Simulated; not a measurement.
# Quasiparticle gap of KNbO3 (P4mm)

Aim: the quasiparticle gap of KNbO3 (P4mm), starting from LDA.

Calculated with an electronic-structure code; LDA, then G0W0 on it, plane waves, PAW.

## 1. Set-up

It takes space group P4mm (No. 99, tetragonal). Conventional cell: a = 3.996 Å, b = 3.996 Å, c = 4.063 Å, α = 90.00°, β = 90.00°, γ = 90.00°. Nearest to K lie 12 O at 2.79 to 2.91 Å. Nb has 6 O at 1.85 to 2.21 Å nearest. O has 2 Nb at 1.85 to 2.21 Å and 4 K at 2.83 Å nearest. Nearest to O lie 2 Nb at 2.00 Å and 4 K at 2.79 to 2.91 Å. Farther neighbours and most contacts between anions are not listed.

Structure file:

```cif
data_structure
_symmetry_space_group_name_H-M 'P 1'
_symmetry_Int_Tables_number 1
_cell_length_a 3.9960
_cell_length_b 3.9960
_cell_length_c 4.0630
_cell_angle_alpha 90.000
_cell_angle_beta 90.000
_cell_angle_gamma 90.000
_cell_volume 64.88
loop_
_atom_site_label
_atom_site_type_symbol
_atom_site_fract_x
_atom_site_fract_y
_atom_site_fract_z
_atom_site_occupancy
K1 K 0.00000 0.00000 0.01800 1
Nb2 Nb 0.50000 0.50000 0.50000 1
O3 O 0.50000 0.50000 0.04400 1
O4 O 0.50000 0.00000 0.54000 1
O5 O 0.00000 0.50000 0.54000 1
```

The cell and positions come from the Crystallography Open Database and are kept as given unless a step says otherwise. The default PAW set here is soft_2. Its files were made with PBE.

## 2. Bands along the symmetry lines

Levels along a band path and on the mesh show where this functional puts the band edges.

This step: DFT, LDA, plane waves, PAW.

Contents of input.yaml:

```yaml
crystal:
  lattice:
    - [3.996, 0.0, 0.0]
    - [0.0, 3.996, 0.0]
    - [0.0, 0.0, 4.063]
  atoms:
    - { symbol: K, position: [0.0, 0.0, 0.018] }
    - { symbol: Nb, position: [0.5, 0.5, 0.5] }
    - { symbol: O, position: [0.5, 0.5, 0.044] }
    - { symbol: O, position: [0.5, 0.0, 0.54] }
    - { symbol: O, position: [0.0, 0.5, 0.54] }
kpoints:
  mp_grid: { grid: [6, 6, 6] }
  band_path:
    path:
      - [[0.0, 0.0, 0.0], [0.0, 0.5, 0.0], [0.5, 0.5, 0.0], [0.0, 0.0, 0.0], [0.0, 0.0, 0.5], [0.0, 0.5, 0.5], [0.5, 0.5, 0.5], [0.0, 0.0, 0.5]]
      - [[0.0, 0.5, 0.0], [0.0, 0.5, 0.5]]
      - [[0.5, 0.5, 0.0], [0.5, 0.5, 0.5]]
    npoints: 10
hamiltonian:
  xc: lda
scf:
  occupations: { method: fermi_dirac, width: 0.02 }
  n_extra_bands: 5
output:
  eigenvalues: true
  write_density: true
  write_potential: true
  elf: true
  volumetric_format: npy
```

Started as:

```console
> dft run input.yaml --threads 2 --pin off --max-ram 92160MiB --backend cuda --events-out ev --progress --plain --runs-dir out --devices 1 --max-vram 13GiB  # rebuilt from the run's record
```

Numbers of over 12 decimals in the logs are rounded to 6 here.

The program printed:

```text
scf.n_extra_bands = 5 over 20 filled bands (N_el = 40.0): the run solves 25 bands
GPUs: using 1 of 1 available (devices: 1).
Engine: dft, x86_64-unknown-linux-gnu
Pseudopotentials: kind: paw
Pseudopotential: K, paw, valence charge 9, recommended cutoff 420 eV (normal), K.paw
Pseudopotential: Nb, paw, valence charge 13, recommended cutoff 420 eV (normal), Nb.paw
Pseudopotential: O, paw, valence charge 6, recommended cutoff 420 eV (normal), O.paw
Functional definition: SPW92
  exchange = slater_x
  correlation = pw_c
device memory: the entry about to start is reckoned to put 1.7 GiB on a device that reports 37.3 GiB free (of which the cap on the GPU budget leaves the run 13.0 GiB)
GPU FFT provider: cuFFT
GPU libraries: cuBLAS 13.8.2, cuFFT 12.4.0, cuSOLVER 12.3.4
Crystal: 5 atoms, lattice volume = 64.878 Å³
Basis set: ecut = 420 eV, 1277 PW (Γ)
Bands: 25, of which v1, the nominal top of the filled ones, is band 20 counted from 1 (19 counted from 0)
Symmetry: 8 space group operations
Space group: P4mm (ITA 99), of the structure as read, at distance tolerance 4.0e-5 Å
k-points: 40 of 216 (time reversal used)
Non-local potential: K, projectors of the file, l = 0: 3, l = 1: 2, l = 2: 2
Non-local potential: Nb, projectors of the file, l = 0: 3, l = 1: 2, l = 2: 2, l = 3: 1
Non-local potential: O, projectors of the file, l = 0: 2, l = 1: 2, l = 2: 1
PAW form: soft (Blöchl's): semilocal exchange-correlation on the pseudo side does not see the compensation charge
PAW frozen core: K, regenerated for the run's functional, and the local potential with it (the file was generated under x = pbe(κ = 0.804, μ = 0.219515), c = pbe(β = 0.066725))
PAW frozen core: Nb, regenerated for the run's functional, and the local potential with it (the file was generated under x = pbe(κ = 0.804, μ = 0.219515), c = pbe(β = 0.066725))
PAW frozen core: O, regenerated for the run's functional, and the local potential with it (the file was generated under x = pbe(κ = 0.804, μ = 0.219515), c = pbe(β = 0.066725))
PAW one-centre angular grid: K, 110 points (default); XC on 64 Gauss nodes
PAW one-centre angular grid: Nb, 590 points (default); XC on 64 Gauss nodes
PAW one-centre angular grid: O, 110 points (default); XC on 64 Gauss nodes
Initial density: superposition of atomic densities (neutral atoms: chi_scale 0, normalization atom), corrected by the library's trained network
Initial wavefunctions: pseudopotential atomic-orbital guess
GPU buffer pool allocated for 21870 grid points (all kernels)
GPU transforms: local potential and band sums: pruned to the plane-wave sphere, on 27×27×27
Functional: x = slater, c = lda
SCF iter   1: F=—  HF=-7610.282745 eV  |F-HF|=—  |Δ(HF+E_count)|=         —  Δρ=1.88e-2  dr2=2.09e-1  ethr=1.77e-3  ⟨swp⟩=6.7  Hψ=5066  notcnv=0
preconditioner: auto → Resta (q_TF=auto, 2.517 Å⁻¹)  ε∞=5.3  [insulator: Δε(μ)=1.238 eV  Ē_g=12.172 eV  σ=0.020 eV  W_gap=1.00  n_scr=18 (ndim 8)  ℏωp=25.3 eV  f_vac=0.016  D(μ)=0.00/eV (n_scr^D=0)  ε∞_Penn≈5.3]
SCF iter   2: F=—  HF=-7610.243927 eV  |F-HF|=—  |Δ(HF+E_count)|=   3.88e-2  Δρ=7.79e-3  dr2=3.06e-2  ethr=5.22e-4  ⟨swp⟩=2.0  Hψ=1853  notcnv=0  defer=39
SCF iter   3: F=—  HF=-7610.237728 eV  |F-HF|=—  |Δ(HF+E_count)|=   6.20e-3  Δρ=2.93e-3  dr2=3.88e-3  ethr=7.65e-5  ⟨swp⟩=2.0  Hψ=1554  notcnv=0  defer=40
SCF iter   4: F=—  HF=-7610.236594 eV  |F-HF|=—  |Δ(HF+E_count)|=   1.13e-3  Δρ=5.03e-4  dr2=1.52e-4  ethr=9.70e-6  ⟨swp⟩=2.7  Hψ=1783  notcnv=0  defer=40
SCF iter   5: F=—  HF=-7610.236525 eV  |F-HF|=—  |Δ(HF+E_count)|=   6.95e-5  Δρ=3.99e-4  dr2=8.69e-5  ethr=3.79e-7  ⟨swp⟩=2.0  Hψ=1549  notcnv=0  defer=40
SCF iter   6: F=—  HF=-7610.236663 eV  |F-HF|=—  |Δ(HF+E_count)|=   1.39e-4  Δρ=6.33e-5  dr2=2.82e-6  ethr=2.17e-7  ⟨swp⟩=2.0  Hψ=1421  notcnv=0  defer=40
SCF iter   7: F=—  HF=-7610.236664 eV  |F-HF|=—  |Δ(HF+E_count)|=   4.71e-8  Δρ=1.84e-5  dr2=2.43e-7  ethr=7.05e-9  ⟨swp⟩=2.5  Hψ=1469  notcnv=0  defer=40
SCF iter   8: F=-7610.236664 eV  HF=-7610.236664 eV  |F-HF|=7.86e-10  |Δ(HF+E_count)|=   2.05e-9  Δρ=3.76e-6  dr2=7.81e-9  ethr=2.50e-10  ⟨swp⟩=6.4  Hψ=2756  notcnv=0
SCF 1 converged in 8 iterations: F = -7610.236664 eV  dr2 = 7.81e-9
  greatest PAW one-centre occupation: 0.998 electrons in one spin orbital (limit 2), on the Nb atom at site 1 (counted from 0), in its partial waves of l = 0
device memory: the entry about to start is reckoned to put 1.5 GiB on a device that reports 37.3 GiB free (of which the cap on the GPU budget leaves the run 13.0 GiB)
NSCF: frozen V_eff on 93 k-points, pencils in batches of 32, up to order 112
SCF converged after 8 iterations
Free energy (F): -7610.236664 eV
Harris-Foulkes:  -7610.236664 eV  (|F-HF|=7.86e-10)
Internal energy: -7610.236664 eV  (E = F + TS)
E sigma→0 (E₀):  -7610.236664 eV
Fermi energy:    8.704693 eV
--- Per-component energies (eV) ---
  E_band       = -238.331870
  E_kinetic    = 1169.775645
  E_local      = -2407.873134  (includes V_loc(G=0)·N_el)
  E_nonlocal   = 283.505749
  E_hartree    = 810.931177
  E_xc         = -525.410784
  E_vxc        = -656.459350  (∫ρ·V_xc dr)
  E_paw        = -4147.008073  (= ΣΔE_a)
  E_vpaw       = -249.150572  (= ΣTr[D̂ρ^β])
  E_aug_tail   = 0.007421  (compensation charges beyond the density's cutoff)
  E_ewald      = -2795.138623
  E_core_change = 0.973959  (= ΣΔE_core)
  E_smearing   = -0.000000  (= −TS)
  E_closure    = 0.000000  (closes the sum)
  Σ components = -7610.236664   (vs F -7610.236664, Δ=0.00e0)
--- Band table (eV; the first three rows and the last of 40) ---
  k-point 0: bands = [... 16 lower, 6.7528, 6.8824, 7.0821, 7.0821, 9.4513, 10.1150, 10.1150, 13.4759, ... 1 higher]
  k-point 1: bands = [... 16 lower, 6.4744, 6.6377, 7.1020, 7.1020, 9.4786, 10.6431, 10.6431, 13.4831, ... 1 higher]
  k-point 2: bands = [... 16 lower, 6.0175, 6.4202, 7.1010, 7.1010, 9.5346, 11.6530, 11.6530, 13.4946, ... 1 higher]
  k-point 39: bands = [... 16 lower, 4.0003, 7.7347, 7.7347, 7.9448, 13.1721, 13.1721, 13.1842, 16.3183, ... 1 higher]
```

Run time: 3.5 s. Hardware: 1 × NVIDIA H100 80GB HBM3 (shared by 6 runs) with 2 threads of AMD EPYC 7R13 (Zen 3), shared host; peak memory 0.93 GiB.

Reading the cycles: dr2 is the Hartree energy of the density residual (eV), the measure of convergence; HF is the Harris–Foulkes estimate of the energy, which meets the free energy F at convergence.

Numbers from this step:

- filled bands: 20
- gap: 1.506 eV
- valence top at: A
- conduction bottom at: Γ
- least direct gap: 2.368 eV

Over mesh and path the gap is 1.506 eV, from k = (0.500, 0.500, 0.500) to k = Γ. The least direct gap found is 2.368 eV, at k = (0.000, 0.000, 0.050).

Electronic bands along the path, in eV, zero at the top of the highest nominally filled band:

```
    point  band 17  band 18  band 19  band 20  band 21  band 22  band 23  band 24
        Γ    -1.19    -1.06    -0.86    -0.86     1.51     2.17     2.17     5.53
  halfway    -1.55    -1.43    -1.39    -1.11     2.21     2.93     3.04     5.61
        X    -2.14    -1.64    -1.54    -1.18     2.27     4.11     4.24     5.58
  halfway    -1.82    -1.78    -1.29    -0.55     3.08     4.24     4.53     6.22
        M    -1.65    -1.61    -1.61    -0.04     4.26     4.26     5.17     6.22
  halfway    -1.99    -1.43    -1.20    -0.69     2.92     3.17     3.63     6.21
        Γ    -1.19    -1.06    -0.86    -0.86     1.51     2.17     2.17     5.53
  halfway    -1.73    -1.42    -0.84    -0.84     1.56     3.21     3.21     5.54
        Z    -2.09    -1.63    -0.85    -0.85     1.62     4.22     4.22     5.55
  halfway    -1.67    -1.41    -1.33    -0.71     2.99     4.24     4.46     6.51
        R    -1.48    -1.48    -1.47    -0.25     4.15     4.25     5.12     6.77
  halfway    -3.13    -0.71    -0.57    -0.23     4.57     4.59     5.18     8.42
        A    -3.94    -0.21    -0.21     0.00     5.23     5.23     5.24     8.37
  halfway    -2.88    -0.82    -0.82    -0.62     3.70     4.52     4.53     8.27
        Z    -2.09    -1.63    -0.85    -0.85     1.62     4.22     4.22     5.55
jump to X    -2.14    -1.64    -1.54    -1.18     2.27     4.11     4.24     5.58
  halfway    -1.66    -1.50    -1.48    -0.76     3.27     4.13     4.57     6.52
        R    -1.48    -1.48    -1.47    -0.25     4.15     4.25     5.12     6.77
jump to M    -1.65    -1.61    -1.61    -0.04     4.26     4.26     5.17     6.22
  halfway    -3.42    -0.77    -0.77    -0.02     4.66     4.66     5.21     8.02
        A    -3.94    -0.21    -0.21     0.00     5.23     5.23     5.24     8.37
```

Valence density in the ac plane at fractional y = 0.500, with atoms of Nb and O within 0.2 Å of it. It is the smooth field of the valence electrons, not physical close to the nuclei.

Ten even steps from '0' (0.0 e/Å³) to '9' (7.0 e/Å³), each cell a mean:
```
00000145310000
00000011100000
00000000000000
10000011000000
53100234310013
96211467631137
97212576741148
64101577631124
11000245410001
00000122100000
00000112100000
00000145310000
00000379620000
00000389720000
```
Columns run along a (4.0 Å), rows up along c (4.1 Å). Atoms in or near the plane, at fractional coordinates: Nb at (0.50, 0.50), O at (0.50, 0.04), O at (0.00, 0.54).

ELF in the ac plane at fractional y = 0.500, with atoms of Nb and O within 0.2 Å of it. It is the smooth field of the valence electrons, not physical close to the nuclei.

Ten even steps from '_' (0.01) to '@' (0.82), each cell a mean:
```
______--##@@@@@@@@@@**::____
....__..==%%@@@@@@##--____..
**++::....::------......--**
@@@@**::..::--==--....--##@@
@@@@@@==::**@@@@@@++::++@@@@
++%%@@====%%%%##@@##--**@@##
==%%@@==++@@++::**%%==++@@##
%%@@%%--++@@##++%%%%--++@@@@
@@@@**::--##%%%%%%**::--##@@
##**--....--======::....==**
::..__..==++******++--......
______--##@@@@@@@@@@**::____
____..++@@@@##==%%@@%%==____
____..++@@@@##==%%@@%%==____
```
Columns run along a (4.0 Å), rows up along c (4.1 Å). Atoms in or near the plane, at fractional coordinates: Nb at (0.50, 0.50), O at (0.50, 0.04), O at (0.00, 0.54).

(Continued in part 2 of 2.)

[Paths, hosts, dates, memory and timing lines, banners, echoed tables and standing remarks are left out of the program output.]

[Logs are printed without paths, hosts, clocks, repeated set-up lines and the standing remarks that a program may print on its own settings, such as how far it seeks lower states.]

[Runs of the session that timed out or met a known fault of the program may be left out.]

[Cells called generated may have been cut or substituted from an entry of the Crystallography Open Database or the Materials Project.]

[Hosts, paths, dates, database ids (printed as entryN), source tags and the programs' standing remarks are cut or masked in the printed files.]

[Where an RPA ε∞ is given, it is that of the G0W0 mesh and is not shown converged in it. Names of k-points follow the symmetry that the program found, which can be lower than the space group named. Band edges on a path are those of the sampled points; other points can move an edge, and change direct to indirect where valleys lie close.]

[Hybrid gaps are those of their k-mesh and are not shown converged in it.]
